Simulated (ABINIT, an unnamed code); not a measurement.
**Ba (Pm-3m): from the cell to the phonon bands**

How does Ba (Pm-3m) vibrate, and is this structure a minimum?

Calculated with ABINIT 10.8.3; DFT LDA, scalar-relativistic, plane waves, PseudoDojo stringent norm-conserving pseudopotentials.

This is not the structure that Ba takes at ambient pressure and room temperature (bcc); it is a model or a phase of other conditions.

**1. The structure**

It takes space group P4/mmm (No. 123, tetragonal). The conventional cell has a = 4.000 Å, b = 4.000 Å, c = 3.606 Å, α = 90.00°, β = 90.00°, γ = 90.00°. Ba has 6 Ba at 3.61 to 4.00 Å nearest.

Coordinates:

```cif
data_structure
_symmetry_space_group_name_H-M 'P 1'
_symmetry_Int_Tables_number 1
_cell_length_a 3.9996
_cell_length_b 3.9996
_cell_length_c 3.6055
_cell_angle_alpha 90.000
_cell_angle_beta 90.000
_cell_angle_gamma 90.000
_cell_volume 57.68
loop_
_atom_site_label
_atom_site_type_symbol
_atom_site_fract_x
_atom_site_fract_y
_atom_site_fract_z
_atom_site_occupancy
Ba1 Ba 0.50000 0.50000 0.50000 1
```

**2. A first look**

A first run with smearing and empty bands tells whether the crystal has a gap, which decides between fixed occupations and smearing later on.

probe.abi

```
# ground state
tolvrs 1.0d-08
prtden 1
prtwf 1

# basis, mesh and filling
ecut 21.5
ngkpt 4 4 6
nshiftk 1
shiftk 0.0 0.0 0.0
istwfk *1
occopt 7
tsmear 0.005
nband 11
nstep 100
diemac 9.0
prtebands 0
prtgsr 0
useylm 1

# cell and atoms
acell 7.558243094 7.558243094 6.813481242
rprim 
    1.0 0.0 0.0
    0.0 1.0 0.0
    0.0 0.0 1.0
ntypat 1
znucl 56
natom 1
typat 1
xred 
    0.5 0.5 0.5
pp_dirpath "./pseudo"
pseudos "Ba.upf"
```

Started as:

```bash
$ OMP_NUM_THREADS=1 mpirun -n 4 abinit probe.abi > probe.log
```

Numbers of over 12 decimals in the logs are rounded to 6 here.

probe.abo, the main output file:

```text
[banners, grids, parts of the stress and lines that vanish by symmetry left out]
- input  file    -> probe.abi
- output file    -> probe.abo
- root for input  files -> probei
[...]
Symmetries : space group P4/m m m (#123); Bravais tP (primitive tetrag.)
[...]
mpw =        1866          nfft =       30720          nkpt =          24
[...]
== DATASET  1 ==================================================================
[...]
cutoff_energies: {ecut:  21.5, pawecutdg:  -1.0, }
[...]
ETOT  1  -28.144913607835    -2.814E+01 2.386E-02 1.232E+00
 ETOT  2  -28.156158898503    -1.125E-02 9.575E-04 7.699E-02
 ETOT  3  -28.156183644494    -2.475E-05 4.128E-04 1.474E-03
 ETOT  4  -28.156184030168    -3.857E-07 2.026E-04 3.958E-05
 ETOT  5  -28.156184037102    -6.934E-09 5.843E-05 8.994E-07
 ETOT  6  -28.156184037274    -1.722E-10 2.935E-05 1.684E-08
 ETOT  7  -28.156184037278    -3.407E-12 6.417E-06 3.476E-10
 At SCF step    7       vres2   =  3.48E-10 < tolvrs=  1.00E-08 =>converged.
[...]
sigma(1 1)=  6.14754794E-05  sigma(3 2)=  0.00000000E+00
  sigma(2 2)=  6.14754794E-05  sigma(3 1)=  0.00000000E+00
  sigma(3 3)= -4.50341668E-05  sigma(2 1)=  0.00000000E+00
[...]
convergence: {deltae: -3.407E-12, res2:  3.476E-10, residm:  6.417E-06, diffor: null, }
etotal    :  -2.81561840E+01
[...]
sigma(1 1)=  6.14754794E-05  sigma(3 2)=  0.00000000E+00
  sigma(2 2)=  6.14754794E-05  sigma(3 1)=  0.00000000E+00
  sigma(3 3)= -4.50341668E-05  sigma(2 1)=  0.00000000E+00
[...]
- sigma(1 1)=  1.80867105E+00  sigma(3 2)=  0.00000000E+00
- sigma(2 2)=  1.80867105E+00  sigma(3 1)=  0.00000000E+00
- sigma(3 3)= -1.32495093E+00  sigma(2 1)=  0.00000000E+00
[...]
fcart     -0.0000000000E+00 -0.0000000000E+00 -0.0000000000E+00
           strten      6.1475479428E-05  6.1475479428E-05 -4.5034166846E-05
================================================================================

[key lines of the parts left out:]
pressure_GPa:  -7.6413E-01
```

Wall time 4.8 s (4 MPI ranks of Arm Neoverse V1, shared host); 15 s of CPU time.

Numbers from this step:

| Quantity | Value |
| --- | --- |
| volume per atom | 57.68 Å³ |
| pressure | -0.7641 GPa |
| gap on the k-mesh | 0 eV |

No gap opens on this mesh, so smearing is kept; the printed pressure holds the stress of the finite basis too.

**3. Relaxing the cell and atoms**

The harmonic expansion needs vanishing forces, and a free crystal bears no stress, so cell and atoms are brought to rest. Stress is more sensitive to the basis than forces are: the last 3 Ha under the cutoff are smoothed with ecutsm, and the cutoff is raised above that of the later runs.

relax.abi

```
# relaxation
ionmov 2
optcell 2
dilatmx 1.08
ntime 40
tolmxf 1.0d-05
tolvrs 1.0d-14
prtwf 0
prtden 0
chksymtnons 0

# basis, mesh and filling
ecut 28.0
ecutsm 3.0
ngkpt 8 8 8
nshiftk 1
shiftk 0.0 0.0 0.0
istwfk *1
occopt 6
tsmear 0.01
nband 11
nstep 100
diemac 1000000.0
prtebands 0
prtgsr 0
useylm 1

# cell and atoms
acell 7.558243094 7.558243094 6.813481242
rprim 
    1.0 0.0 0.0
    0.0 1.0 0.0
    0.0 0.0 1.0
ntypat 1
znucl 56
natom 1
typat 1
xred 
    0.5 0.5 0.5
pp_dirpath "./pseudo"
pseudos "Ba.upf"
```

Started as:

```bash
$ OMP_NUM_THREADS=1 mpirun -n 4 abinit relax.abi > relax.log
```

relax.abo, the main output file:

```text
[banners, grids, parts of the stress and lines that vanish by symmetry left out]
- input  file    -> relax.abi
- output file    -> relax.abo
- root for input  files -> relaxi
[...]
Symmetries : space group P4/m m m (#123); Bravais tP (primitive tetrag.)
[...]
mpw =        3500          nfft =       57600          nkpt =          75
[...]
== DATASET  1 ==================================================================
[...]
cutoff_energies: {ecut:  28.0, pawecutdg:  -1.0, }
[...]
ETOT  1  -28.141143663860    -2.814E+01 4.009E-02 2.112E+00
 ETOT  2  -28.156225586384    -1.508E-02 9.167E-03 7.261E-02
 ETOT  3  -28.156233413239    -7.827E-06 3.665E-04 3.856E-03
 ETOT  4  -28.156233802268    -3.890E-07 4.474E-04 9.590E-05
 ETOT  5  -28.156233812269    -1.000E-08 1.900E-04 4.908E-06
[...]
At SCF step   11       vres2   =  4.57E-16 < tolvrs=  1.00E-14 =>converged.
[...]
sigma(1 1)=  6.37876222E-05  sigma(3 2)=  0.00000000E+00
  sigma(2 2)=  6.37876222E-05  sigma(3 1)=  0.00000000E+00
  sigma(3 3)= -5.04915032E-05  sigma(2 1)=  0.00000000E+00
[...]
convergence: {deltae: -2.345E-13, res2:  4.570E-16, residm:  1.449E-05, diffor: null, }
etotal    :  -2.81562338E+01
[...]
ETOT  1  -28.156335289039    -2.816E+01 7.620E-04 1.269E-01
[...]
At SCF step   10       vres2   =  6.64E-16 < tolvrs=  1.00E-14 =>converged.
[...]
sigma(1 1)=  6.22781644E-05  sigma(3 2)=  0.00000000E+00
  sigma(2 2)=  6.22781644E-05  sigma(3 1)=  0.00000000E+00
  sigma(3 3)= -4.83497958E-05  sigma(2 1)=  0.00000000E+00
[...]
convergence: {deltae: -2.132E-13, res2:  6.642E-16, residm:  5.579E-06, diffor: null, }
etotal    :  -2.81563568E+01
[...]
ETOT  1  -28.115791141377    -2.812E+01 2.228E+02 2.559E+02
[...]
At SCF step   11       vres2   =  3.00E-15 < tolvrs=  1.00E-14 =>converged.
[...]
sigma(1 1)=  4.88696815E-06  sigma(3 2)=  0.00000000E+00
  sigma(2 2)=  4.88696815E-06  sigma(3 1)=  0.00000000E+00
  sigma(3 3)=  1.54916205E-05  sigma(2 1)=  0.00000000E+00
[...]
convergence: {deltae:  3.268E-13, res2:  3.000E-15, residm:  3.970E-02, diffor: null, }
etotal    :  -2.81582891E+01
[...]
ETOT  1  -28.158285588787    -2.816E+01 8.023E-04 3.627E-02
[...]
At SCF step    9       vres2   =  7.21E-16 < tolvrs=  1.00E-14 =>converged.
[...]
sigma(1 1)=  5.53157306E-06  sigma(3 2)=  0.00000000E+00
  sigma(2 2)=  5.53157306E-06  sigma(3 1)=  0.00000000E+00
  sigma(3 3)=  1.44767882E-05  sigma(2 1)=  0.00000000E+00
[...]
convergence: {deltae: -2.522E-13, res2:  7.213E-16, residm:  2.849E-07, diffor: null, }
etotal    :  -2.81582918E+01
[...]
ETOT  1  -28.158173988074    -2.816E+01 6.086E-04 7.967E-01
[...]
sigma(1 1)=  7.35399412E-06  sigma(3 2)=  0.00000000E+00
  sigma(2 2)=  7.35399412E-06  sigma(3 1)=  0.00000000E+00
[...]
convergence: {deltae: -7.958E-13, res2:  3.911E-16, residm:  7.269E-05, diffor: null, }
etotal    :  -2.81583081E+01
[...]
ETOT  1  -28.158207715641    -2.816E+01 6.250E+05 9.487E-01
[...]
convergence: {deltae: -3.588E-13, res2:  2.410E-16, residm:  4.437E-06, diffor: null, }
etotal    :  -2.81583252E+01
[...]
ETOT  1  -28.158171446645    -2.816E+01 3.141E-02 1.699E+00
[...]
convergence: {deltae:  6.288E-13, res2:  6.307E-15, residm:  6.731E-06, diffor: null, }
etotal    :  -2.81583408E+01
[...]
ETOT  1  -28.158299138482    -2.816E+01 2.115E-01 3.882E-01
[...]
convergence: {deltae: -4.476E-13, res2:  3.232E-15, residm:  8.764E-07, diffor: null, }
etotal    :  -2.81583443E+01
[...]
ETOT  1  -28.158340379572    -2.816E+01 5.069E-07 2.534E-02
[...]
At SCF step    9       vres2   =  4.73E-16 < tolvrs=  1.00E-14 =>converged.
[...]
sigma(2 2)=  4.56267348E-09  sigma(3 1)=  0.00000000E+00
  sigma(3 3)= -1.57454617E-07  sigma(2 1)=  0.00000000E+00
[...]
convergence: {deltae:  9.770E-13, res2:  4.733E-16, residm:  2.600E-06, diffor: null, }
etotal    :  -2.81583446E+01
[...]
ETOT  1  -28.158344513646    -2.816E+01 2.215E-06 4.897E-04
[...]
ETOT  7  -28.158344581663    -5.613E-13 3.718E-07 7.888E-14
 ETOT  8  -28.158344581662     3.553E-13 1.327E-06 5.487E-16
 At SCF step    8       vres2   =  5.49E-16 < tolvrs=  1.00E-14 =>converged.
[...]
sigma(1 1)= -3.21754369E-09  sigma(3 2)=  0.00000000E+00
  sigma(2 2)= -3.21754369E-09  sigma(3 1)=  0.00000000E+00
  sigma(3 3)= -5.77117413E-09  sigma(2 1)=  0.00000000E+00
[...]
convergence: {deltae:  3.553E-13, res2:  5.487E-16, residm:  1.327E-06, diffor: null, }
etotal    :  -2.81583446E+01
[...]
At Broyd/MD step  10, gradients are converged :
[...]
sigma(1 1)= -3.21754369E-09  sigma(3 2)=  0.00000000E+00
  sigma(2 2)= -3.21754369E-09  sigma(3 1)=  0.00000000E+00
  sigma(3 3)= -5.77117413E-09  sigma(2 1)=  0.00000000E+00
[...]
- sigma(1 1)= -9.46634037E-05  sigma(3 2)=  0.00000000E+00
- sigma(2 2)= -9.46634037E-05  sigma(3 1)=  0.00000000E+00
- sigma(3 3)= -1.69793805E-04  sigma(2 1)=  0.00000000E+00
[...]
have changed between the initial recognition based on the input file
 and a postprocessing based on the final acell, rprim, and xred.
 More details in the log file.

[key lines of the parts left out:]
pressure_GPa:   1.1971E-04
Total energy (etotal) [Ha]= -2.81583445816625E+01
```

The job ended after 3 min (4 MPI ranks; 12 min of CPU time).

The steps of the relaxation:

```
step  energy less that of the first step (eV)  largest force (eV/Å)  volume (Å³)
   1                                   0.0000                0.0000        57.68
   2                                  -0.0033                0.0000        57.55
   3                                  -0.0559                0.0000        53.09
   4                                  -0.0560                0.0000        53.11
   5                                  -0.0564                0.0000        52.97
   6                                  -0.0569                0.0000        52.56
   7                                  -0.0573                0.0000        51.90
   8                                  -0.0574                0.0000        51.63
   9                                  -0.0574                0.0000        51.61
  10                                  -0.0574                0.0000        51.62
```

```
     cell as run  before  after   change
           a (Å)   4.000  3.723   -6.9 %
           b (Å)   4.000  3.723   -6.9 %
           c (Å)   3.606  3.723   +3.3 %
volume (Å³/atom)   57.68  51.62  -10.5 %
```

The relaxed structure:

```xyz
1
Lattice="3.7234 0.0000 0.0000 0.0000 3.7234 0.0000 0.0000 0.0000 3.7234" Properties=species:S:1:pos:R:3 pbc="T T T"
Ba    1.8617    1.8617    1.8617
```

Read from the output:

* volume per atom: 51.62 Å³
* pressure: 1.20e-4 GPa

The volume changes by -10.5 % in this run and stands -10.5 % from the first cell.

**4. Self-consistent run for the response**

The response is built on these wavefunctions, so the potential is converged far more tightly than an energy would need. Smearing stays on, as the first look found no gap above 0.3 eV.

gs.abi

```
# ground state
tolvrs 1.0d-16
prtden 1
prtwf 1

# basis, mesh and filling
ecut 21.5
ngkpt 8 8 8
nshiftk 1
shiftk 0.0 0.0 0.0
istwfk *1
occopt 6
tsmear 0.01
nband 11
nstep 100
diemac 1000000.0
prtebands 0
prtgsr 0
useylm 1

# cell and atoms
acell 7.036268193 7.036268193 7.036268193
rprim 
    1.0 0.0 0.0
    0.0 1.0 0.0
    0.0 0.0 1.0
ntypat 1
znucl 56
natom 1
typat 1
xred 
    0.5 0.5 0.5
pp_dirpath "./pseudo"
pseudos "Ba.upf"
```

Started as:

```bash
$ OMP_NUM_THREADS=1 mpirun -n 4 abinit gs.abi > gs.log
```

gs.abo, the main output file:

```text
[banners, grids, parts of the stress and lines that vanish by symmetry left out]
- input  file    -> gs.abi
- output file    -> gs.abo
- root for input  files -> gsi
[...]
Symmetries : space group Pm -3 m (#221); Bravais cP (primitive cubic)
[...]
mpw =        1682          nfft =       27000          nkpt =          35
[...]
== DATASET  1 ==================================================================
[...]
cutoff_energies: {ecut:  21.5, pawecutdg:  -1.0, }
[...]
ETOT  1  -28.146833057446    -2.815E+01 3.664E-02 1.323E+00
 ETOT  2  -28.158322252262    -1.149E-02 2.510E-03 4.224E-02
 ETOT  3  -28.158329139420    -6.887E-06 4.013E-04 2.683E-03
 ETOT  4  -28.158329634095    -4.947E-07 2.900E-04 4.540E-05
 ETOT  5  -28.158329643349    -9.254E-09 1.366E-04 8.161E-07
[...]
ETOT  9  -28.158329643528    -1.421E-14 3.086E-05 3.963E-15
 ETOT 10  -28.158329643528    -4.974E-14 2.917E-05 3.084E-17
 At SCF step   10       vres2   =  3.08E-17 < tolvrs=  1.00E-16 =>converged.
[...]
sigma(1 1)=  3.51851012E-07  sigma(3 2)=  0.00000000E+00
  sigma(2 2)=  3.51851012E-07  sigma(3 1)=  0.00000000E+00
  sigma(3 3)=  3.51851012E-07  sigma(2 1)=  0.00000000E+00
[...]
convergence: {deltae: -4.974E-14, res2:  3.084E-17, residm:  2.917E-05, diffor: null, }
etotal    :  -2.81583296E+01
[...]
sigma(1 1)=  3.51851012E-07  sigma(3 2)=  0.00000000E+00
  sigma(2 2)=  3.51851012E-07  sigma(3 1)=  0.00000000E+00
  sigma(3 3)=  3.51851012E-07  sigma(2 1)=  0.00000000E+00
[...]
- sigma(1 1)=  1.03518142E-02  sigma(3 2)=  0.00000000E+00
- sigma(2 2)=  1.03518142E-02  sigma(3 1)=  0.00000000E+00
- sigma(3 3)=  1.03518142E-02  sigma(2 1)=  0.00000000E+00
[...]
fcart     -0.0000000000E+00 -0.0000000000E+00 -0.0000000000E+00
           strten      3.5185101235E-07  3.5185101235E-07  3.5185101235E-07
================================================================================

[key lines of the parts left out:]
pressure_GPa:  -1.0352E-02
```

It took 5.9 s on 4 MPI ranks.

This step gave:

```yaml
pressure: -0.01035 GPa
```

The cell stands at -0.010 GPa, close enough for phonons.

[end of part 1 of 4]

[Host names and launcher messages were left out of these logs when they were recorded.]

[Logs are printed without paths, hosts, clocks, repeated set-up lines and the standing remarks that a program may print on its own settings, such as how far it seeks lower states.]

[Hosts, paths, dates, database ids (printed as entryN), source tags and the programs' standing remarks are cut or masked in the printed files.]
